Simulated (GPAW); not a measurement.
# BP (F-43m): refractive index against wavelength

The refractive index of BP (F-43m) below the direct gap (3.38 eV on the mesh) is read from one computed spectrum, n = √(Re ε).

Cell: a, b, c = 3.209, 3.209, 3.209 Å (primitive vectors), 2 atoms.

Method: GPAW 26.7.0, LDA, RPA, k-mesh 13×13×13, local fields up to 50 eV, Lorentzian half width 0.15 eV.

Launch of the response step: `OMP_NUM_THREADS=1 python df.py`. The run took 27 s, its band step included, on 1 thread of Arm Neoverse V1 (shared host).

```
wavelength (nm)  photon energy E (eV)       n
           1550                 0.800  3.0391
           1310                 0.946  3.0497
           1064                 1.165       ?
            850                 1.459  3.1031
            700                 1.771  3.1503
            633                 1.959  3.1852
            532                 2.331  3.2728
```

In the single-oscillator model n² − 1 = E₀E_d/(E₀² − E²), so 1/(n² − 1) = E₀/E_d − E²/(E₀E_d) is linear in E².

Working, on the rows shown:

| x = E² (eV²) | y = 1/(n² − 1) |
| --- | --- |
| 0.639837 | 0.121416 |
| 0.895757 | 0.120472 |
| 2.12762 | 0.115885 |
| 3.13716 | 0.112052 |
| 3.83641 | 0.109343 |
| 5.43137 | 0.102974 |

Means: x̄ = 2.678, ȳ = 0.11369. Σ(x − x̄)(y − ȳ) = -0.06434, Σ(x − x̄)² = 16.77. Slope = -0.06434 / 16.77 = -0.003837; intercept = ȳ − slope · x̄ = 0.12397. Turned back into n, the line misses the rows shown by at most 0.0022.

Question: What does the fit predict for the withheld row, and how well does it do?

Answer: At x = 1.3578 the line gives y = 0.11876, that is 3.0693. The run gave 3.0692, so the interpolation is off by 0.0001, 0.0 % of the range in the table.

Refitted with all rows, the slope is -0.003838 and the intercept 0.12397. These give E₀ = √(intercept/−slope) = 5.68 eV and E_d = E₀/intercept = 45.8 eV; E₀ is 1.7 times the direct gap. The electronic limit at long wavelengths, without lattice vibrations, is n = √(1 + 1/intercept) = 3.011. Excitons are left out; LDA gaps are as a rule too small. The values come from a sum over the points of one k-mesh and carry its error, which grows as the direct gap shrinks. The local-field cutoff holds few shells of reciprocal vectors for this small cell, so ε∞ can read a few per cent high.

[Logs are printed without paths, hosts, clocks, repeated set-up lines and the standing remarks that a program may print on its own settings, such as how far it seeks lower states.]
